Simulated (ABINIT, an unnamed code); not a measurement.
# AgCl (Pm-3m): Bethe-Salpeter spectra with ABINIT, part 3 of 4

Wanted: excitons and ε₂ of AgCl (Pm-3m), with cost.

ABINIT 10.8.3 and the unnamed code; LDA and many-body steps on it, plane waves. Known limits of the many-body steps: not at the basis limit; d shell near the gap, gap tends to lie low; no spin-orbit coupling; coarse k mesh; bindings not settled in the k mesh.

So far. Step 7 (Beyond Tamm-Dancoff): The lowest state lies at 2.880 eV, 0.342 eV under the direct gap. Step 8 (Dielectric constant by perturbation theory): The field response gives a mean ε∞ of 6.30, which the model screening below takes as its input.

## Step 10: Empty states on the mesh, 6×6×6 mesh, 27 bands

This step: DFT, LDA, plane waves, norm-conserving pseudopotentials.

File run.abi:

```
acell 3*1.0 Angstrom
rprim 
  3.433973000000 0.000000000000 0.000000000000
  0.000000000000 3.433973000000 0.000000000000
  0.000000000000 0.000000000000 3.433973000000
ntypat 2
znucl 47 17
natom 2
typat 1 2
xred 
  0.000000000000 0.000000000000 0.000000000000
  0.500000000000 0.500000000000 0.500000000000
pp_dirpath "pseudos"
pseudos "Ag.upf, Cl.upf"
ecut 39
ngkpt 6 6 6
nshiftk 1
shiftk 0.11 0.21 0.31
kptopt 3
chksymbreak 0
iscf -2
irdden 1
istwfk *1
nband 27
nbdbuf 4
tolwfr 1e-09
nstep 60
prtvol 0
indata_prefix "in"
outdata_prefix "out"
tmpdata_prefix "tmp"
```

Command:

```
OMP_NUM_THREADS=1 mpirun -n 4 abinit run.abi > log
```

Numbers of over 12 decimals in the logs are rounded to 6 here.

Output:

```text
.Version 10.8.3 of ABINIT. v10.8.2 released Aug 2026.

 Symmetries : space group Pm -3 m (#221); Bravais cP (primitive cubic)
[... echo of the input left out ...]
== DATASET  1 ==================================================================
-   mpi_nproc: 4, omp_nthreads: 1 (-1 if OMP is not activated)

--- !DatasetInfo
iteration_state: {dtset: 1, }
dimensions: {natom: 2, nkpt: 216, mband: 27, nsppol: 1, nspinor: 1, nspden: 1, mpw: 3194, }
cutoff_energies: {ecut:  39.0, pawecutdg:  -1.0, }
[...]
0.09362    0.09721    0.10814    0.11262    0.11534    0.18631    0.50325    0.50375
   0.63822    0.64771    0.65549    0.74240    0.75124    0.75922    0.88513    0.89856
   0.90879    0.95552    0.96927
 prteigrs : prtvol=0 or 1, do not print more k-points.

== END DATASET(S) ==============================================================
================================================================================

 -outvars: echo values of variables after computation  --------
            nband          27
             nkpt         216
          spgroup         221
 [... the other variables as echoed above ...]

 Calculation completed.
```

This step gave:

* gap: 0.5717 eV
* k of the valence top: -0.4817, 0.035, 0.0517
* k of the conduction bottom: 0.0183, 0.035, 0.0517
* least direct gap: 1.931 eV
* k points computed: 216
* lowest point of the top converged band, above the valence top: 17.51 eV

On this mesh the gap is 0.572 eV.

## Step 11: Denser, shifted k mesh (6×6×6)

This step: Bethe-Salpeter equation on LDA with a scissors shift, plane waves, norm-conserving pseudopotentials.

Edit run.abi of step 10 so:

```diff
@@ -20,10 +20,23 @@
 chksymbreak 0
-iscf -2
+istwfk *1
+occopt 1
+irdwfk 1
+optdriver 99
+bs_calctype 1
+mbpt_sciss 1.435 eV
+bs_loband 6
+nband 16
+bs_exchange_term 1
+bs_coulomb_term 21
+bs_coupling 0
+bs_algorithm 2
+bs_freq_mesh 0 9 0.05 eV
+zcut 0.15 eV
+ecuteps 3
+ecutwfn 19.5
+inclvkb 2
+mdf_epsinf 6.3
 irdden 1
-istwfk *1
-nband 27
-nbdbuf 4
-tolwfr 1e-09
-nstep 60
-prtvol 0
+bs_haydock_niter 300
+bs_haydock_tol -0.02 0
 indata_prefix "in"
```

Output:

```text
.Version 10.8.3 of ABINIT. v10.8.2 released Aug 2026.

 Symmetries : space group Pm -3 m (#221); Bravais cP (primitive cubic)
[... echo of the input left out ...]
== DATASET  1 ==================================================================
-   mpi_nproc: 4, omp_nthreads: 1 (-1 if OMP is not activated)

--- !DatasetInfo
iteration_state: {dtset: 1, }
dimensions: {natom: 2, nkpt: 216, mband: 16, nsppol: 1, nspinor: 1, nspden: 1, mpw: 1138, }
cutoff_energies: {ecut:  19.5, pawecutdg:  -1.0, }
[...]
0.0500   5.7716   0.0047   4.6376   0.0016   5.1538   0.0024
   0.1000   5.7739   0.0093   4.6384   0.0031   5.1550   0.0048
[...]
0.4000   5.8208   0.0388   4.6540   0.0126   5.1792   0.0196
   0.4500   5.8344   0.0441   4.6585   0.0143   5.1861   0.0222

== END DATASET(S) ==============================================================
================================================================================

 -outvars: echo values of variables after computation  --------
           etotal      0.0000000000E+00
            nband          16
             nkpt         216
          spgroup         221
 [... the other variables as echoed above ...]

 Calculation completed.
```

Numbers from this step:

| Property | Result |
| --- | --- |
| direct gap of the transition levels | 3.366 eV |
| transitions in the window | 5184 |
| Coulomb term of one mesh cell | 0.3150 eV |

The ε₂ has structure finer than the step of the table below, so its rows give means over 0.25 eV, whole bins alone (the curve runs from 0 to 9 eV). Peaks (eV: height): BSE 3.800: 4.76, 5.400: 6.51, 6.450: 7.31, 7.350: 6.36; no electron-hole interaction 5.750: 5.55, 8.550: 6.86; Kohn-Sham, no shift 4.300: 5.54, 7.100: 6.85.

Mean over the three Cartesian directions of q; broadening 0.15 eV; transition window only. Limits: finite bands, cutoff and mesh; d shell near the gap, gap tends to lie low; no spin-orbit coupling; exciton not shown settled in the k mesh. Table of ε₂ by photon energy; means over each step:

```
photon energy (eV)     BSE  no electron-hole interaction  Kohn-Sham, no shift
              0.25  0.0122                       0.00784               0.0237
              0.50  0.0249                        0.0160               0.0499
              0.75  0.0387                        0.0246               0.0820
              1.00  0.0546                        0.0342                0.126
              1.25  0.0735                        0.0451                0.198
              1.50  0.0975                        0.0581                0.351
              1.75   0.130                        0.0742                0.877
              2.00   0.177                        0.0952                 2.01
              2.25   0.254                         0.125                 2.48
              2.50   0.406                         0.170                 2.84
              2.75   0.839                         0.251                 3.34
              3.00    2.41                         0.448                 2.98
              3.25    3.67                          1.19                 3.25
              3.50    3.80                          2.22                 3.79
              3.75    4.48                          2.54                 4.25
              4.00    4.08                          3.07                 4.67
              4.25    4.21                          3.25                 5.40
              4.50    4.70                          3.03                 5.27
              4.75    5.16                          3.37                 4.68
              5.00    5.23                          3.95                 4.54
              5.25    5.69                          4.36                 5.15
              5.50    6.02                          4.87                 5.86
              5.75    4.84                          5.47                 5.73
              6.00    5.23                          5.12                 5.44
              6.25    6.73                          4.60                 5.91
              6.50    7.15                          4.64                 5.87
              6.75    6.21                          5.35                 5.88
              7.00    5.62                          5.92                 6.61
              7.25    6.00                          5.64                 6.63
              7.50    5.97                          5.50                 6.39
              7.75    5.64                          5.98                 5.35
              8.00    5.80                          5.82                 4.31
              8.25    5.33                          6.03                 3.73
              8.50    4.62                          6.74                 3.49
              8.75    3.86                          6.55                 2.94
```

## Step 12: Empty states on the mesh, 8×8×8 mesh, 27 bands

This step: DFT, LDA, plane waves, norm-conserving pseudopotentials.

File run.abi:

```
acell 3*1.0 Angstrom
rprim 
  3.433973000000 0.000000000000 0.000000000000
  0.000000000000 3.433973000000 0.000000000000
  0.000000000000 0.000000000000 3.433973000000
ntypat 2
znucl 47 17
natom 2
typat 1 2
xred 
  0.000000000000 0.000000000000 0.000000000000
  0.500000000000 0.500000000000 0.500000000000
pp_dirpath "pseudos"
pseudos "Ag.upf, Cl.upf"
ecut 39
ngkpt 8 8 8
nshiftk 1
shiftk 0.11 0.21 0.31
kptopt 3
chksymbreak 0
iscf -2
irdden 1
istwfk *1
nband 27
nbdbuf 4
tolwfr 1e-09
nstep 60
prtvol 0
indata_prefix "in"
outdata_prefix "out"
tmpdata_prefix "tmp"
```

Output:

```text
.Version 10.8.3 of ABINIT. v10.8.2 released Aug 2026.

 Symmetries : space group Pm -3 m (#221); Bravais cP (primitive cubic)
[... echo of the input left out ...]
== DATASET  1 ==================================================================
-   mpi_nproc: 4, omp_nthreads: 1 (-1 if OMP is not activated)

--- !DatasetInfo
iteration_state: {dtset: 1, }
dimensions: {natom: 2, nkpt: 512, mband: 27, nsppol: 1, nspinor: 1, nspden: 1, mpw: 3198, }
cutoff_energies: {ecut:  39.0, pawecutdg:  -1.0, }
[...]
0.09522    0.09751    0.10889    0.11176    0.11347    0.18203    0.50314    0.50343
   0.64533    0.65121    0.65573    0.74365    0.74881    0.75383    0.89119    0.90023
   0.90647    0.94997    0.95887
 prteigrs : prtvol=0 or 1, do not print more k-points.

== END DATASET(S) ==============================================================
================================================================================

 -outvars: echo values of variables after computation  --------
            nband          27
             nkpt         512
          spgroup         221
 [... the other variables as echoed above ...]

 Calculation completed.
```

Numbers from this step:

* gap: 0.4482 eV
* k of the valence top: -0.4862, 0.0263, 0.0388
* k of the conduction bottom: 0.0138, 0.0263, 0.0388
* least direct gap: 1.866 eV
* k points computed: 512
* lowest point of the top converged band, above the valence top: 17.40 eV

On this mesh the gap is 0.448 eV.

## Step 13: Denser, shifted k mesh (8×8×8)

This step: Bethe-Salpeter equation on LDA with a scissors shift, plane waves, norm-conserving pseudopotentials.

Edit run.abi of step 12 so:

```diff
@@ -20,10 +20,23 @@
 chksymbreak 0
-iscf -2
+istwfk *1
+occopt 1
+irdwfk 1
+optdriver 99
+bs_calctype 1
+mbpt_sciss 1.435 eV
+bs_loband 10
+nband 16
+bs_exchange_term 1
+bs_coulomb_term 21
+bs_coupling 0
+bs_algorithm 2
+bs_freq_mesh 0 9 0.05 eV
+zcut 0.15 eV
+ecuteps 3
+ecutwfn 19.5
+inclvkb 2
+mdf_epsinf 6.3
 irdden 1
-istwfk *1
-nband 27
-nbdbuf 4
-tolwfr 1e-09
-nstep 60
-prtvol 0
+bs_haydock_niter 300
+bs_haydock_tol -0.02 0
 indata_prefix "in"
```

Output:

```text
.Version 10.8.3 of ABINIT. v10.8.2 released Aug 2026.

 Symmetries : space group Pm -3 m (#221); Bravais cP (primitive cubic)
[... echo of the input left out ...]
== DATASET  1 ==================================================================
-   mpi_nproc: 4, omp_nthreads: 1 (-1 if OMP is not activated)

--- !DatasetInfo
iteration_state: {dtset: 1, }
dimensions: {natom: 2, nkpt: 512, mband: 16, nsppol: 1, nspinor: 1, nspden: 1, mpw: 1149, }
cutoff_energies: {ecut:  19.5, pawecutdg:  -1.0, }
[...]
0.0500   4.8931   0.0042   3.9225   0.0014   4.3340   0.0021
   0.1000   4.8952   0.0085   3.9231   0.0027   4.3350   0.0041
[...]
0.4000   4.9378   0.0353   3.9369   0.0111   4.3557   0.0168
   0.4500   4.9502   0.0401   3.9408   0.0126   4.3616   0.0190

== END DATASET(S) ==============================================================
================================================================================

 -outvars: echo values of variables after computation  --------
           etotal      0.0000000000E+00
            nband          16
             nkpt         512
          spgroup         221
 [... the other variables as echoed above ...]

 Calculation completed.
```

This step gave:

- direct gap of the transition levels: 3.300 eV
- transitions in the window: 6144
- Coulomb term of one mesh cell: 0.2362 eV

Mean over the three Cartesian directions of q; broadening 0.15 eV; transition window only. Limits: finite bands, cutoff and mesh; d shell near the gap, gap tends to lie low; no spin-orbit coupling; exciton not shown settled in the k mesh. ε₂ against photon energy; read off at these points:

```
photon energy (eV)     BSE  no electron-hole interaction  Kohn-Sham, no shift
             0.000       0                             0                    0
             0.250  0.0104                       0.00687               0.0215
             0.500  0.0212                        0.0140               0.0452
             0.750  0.0330                        0.0217               0.0745
             1.000  0.0466                        0.0301                0.115
             1.250  0.0627                        0.0399                0.182
             1.500  0.0831                        0.0515                0.325
             1.750   0.110                         0.066                0.831
             2.000   0.150                        0.0852                 1.86
             2.250   0.213                         0.112                 2.29
             2.500   0.331                         0.154                 2.55
             2.750   0.632                         0.230                 2.79
             3.000    1.90                         0.415                 3.30
             3.250    3.19                          1.15                 3.20
             3.500    3.69                          1.99                 3.60
             3.750    3.61                          2.49                 3.91
             4.000    4.15                          2.53                 4.75
             4.250    4.30                          2.93                 5.25
             4.500    4.20                          3.32                 4.96
             4.750    4.71                          3.27                 4.30
             5.000    5.01                          3.71                 4.01
             5.250    5.21                          4.07                 4.35
             5.450    6.05                          4.80                 4.47
             5.500    5.80                          4.92                 4.51
             5.700    4.36                          5.26                 4.07
             5.750    4.16                          5.24                 3.84
             6.000    3.85                          4.81                 2.85
             6.250    4.50                          4.12                 2.96
             6.400    4.81                          3.98                 3.22
             6.500    4.78                          4.12                 3.34
             6.750    4.45                          4.36                 3.74
             7.000    3.48                          4.49                 4.42
             7.150    3.24                          4.01                 4.50
             7.250    3.40                          3.53                 4.42
             7.500    3.89                          2.80                 3.99
             7.750    3.99                          3.07                 3.63
             8.000    4.21                          3.41                 3.43
             8.050    4.24                          3.47                 3.44
             8.250    3.87                          3.92                 3.28
             8.500    3.32                          4.48                 2.97
             8.550    3.26                          4.50                 2.87
             8.750    3.13                          4.34                 2.59
             9.000    2.78                          3.89                 2.36
```

(Continued in part 4 of 4.)

[Paths, hosts, dates, memory and timing lines, banners, echoed tables and standing remarks are left out of the program output.]

[Logs are printed without paths, hosts, clocks, repeated set-up lines and the standing remarks that a program may print on its own settings, such as how far it seeks lower states.]

[Runs of the session that timed out or met a known fault of the program may be left out.]

[Hosts, paths, dates, database ids (printed as entryN), source tags and the programs' standing remarks are cut or masked in the printed files.]

[G0W0 gaps are taken among the corrected bands and points alone; a level outside them can change the order at an edge.]

[Where the unnamed code stands beside ABINIT at settings called matched, ABINIT's density can come from a denser mesh and the files from another edition; pairs whose starting gaps differed by over 0.03 eV were left out, so agreement reads better than it is.]
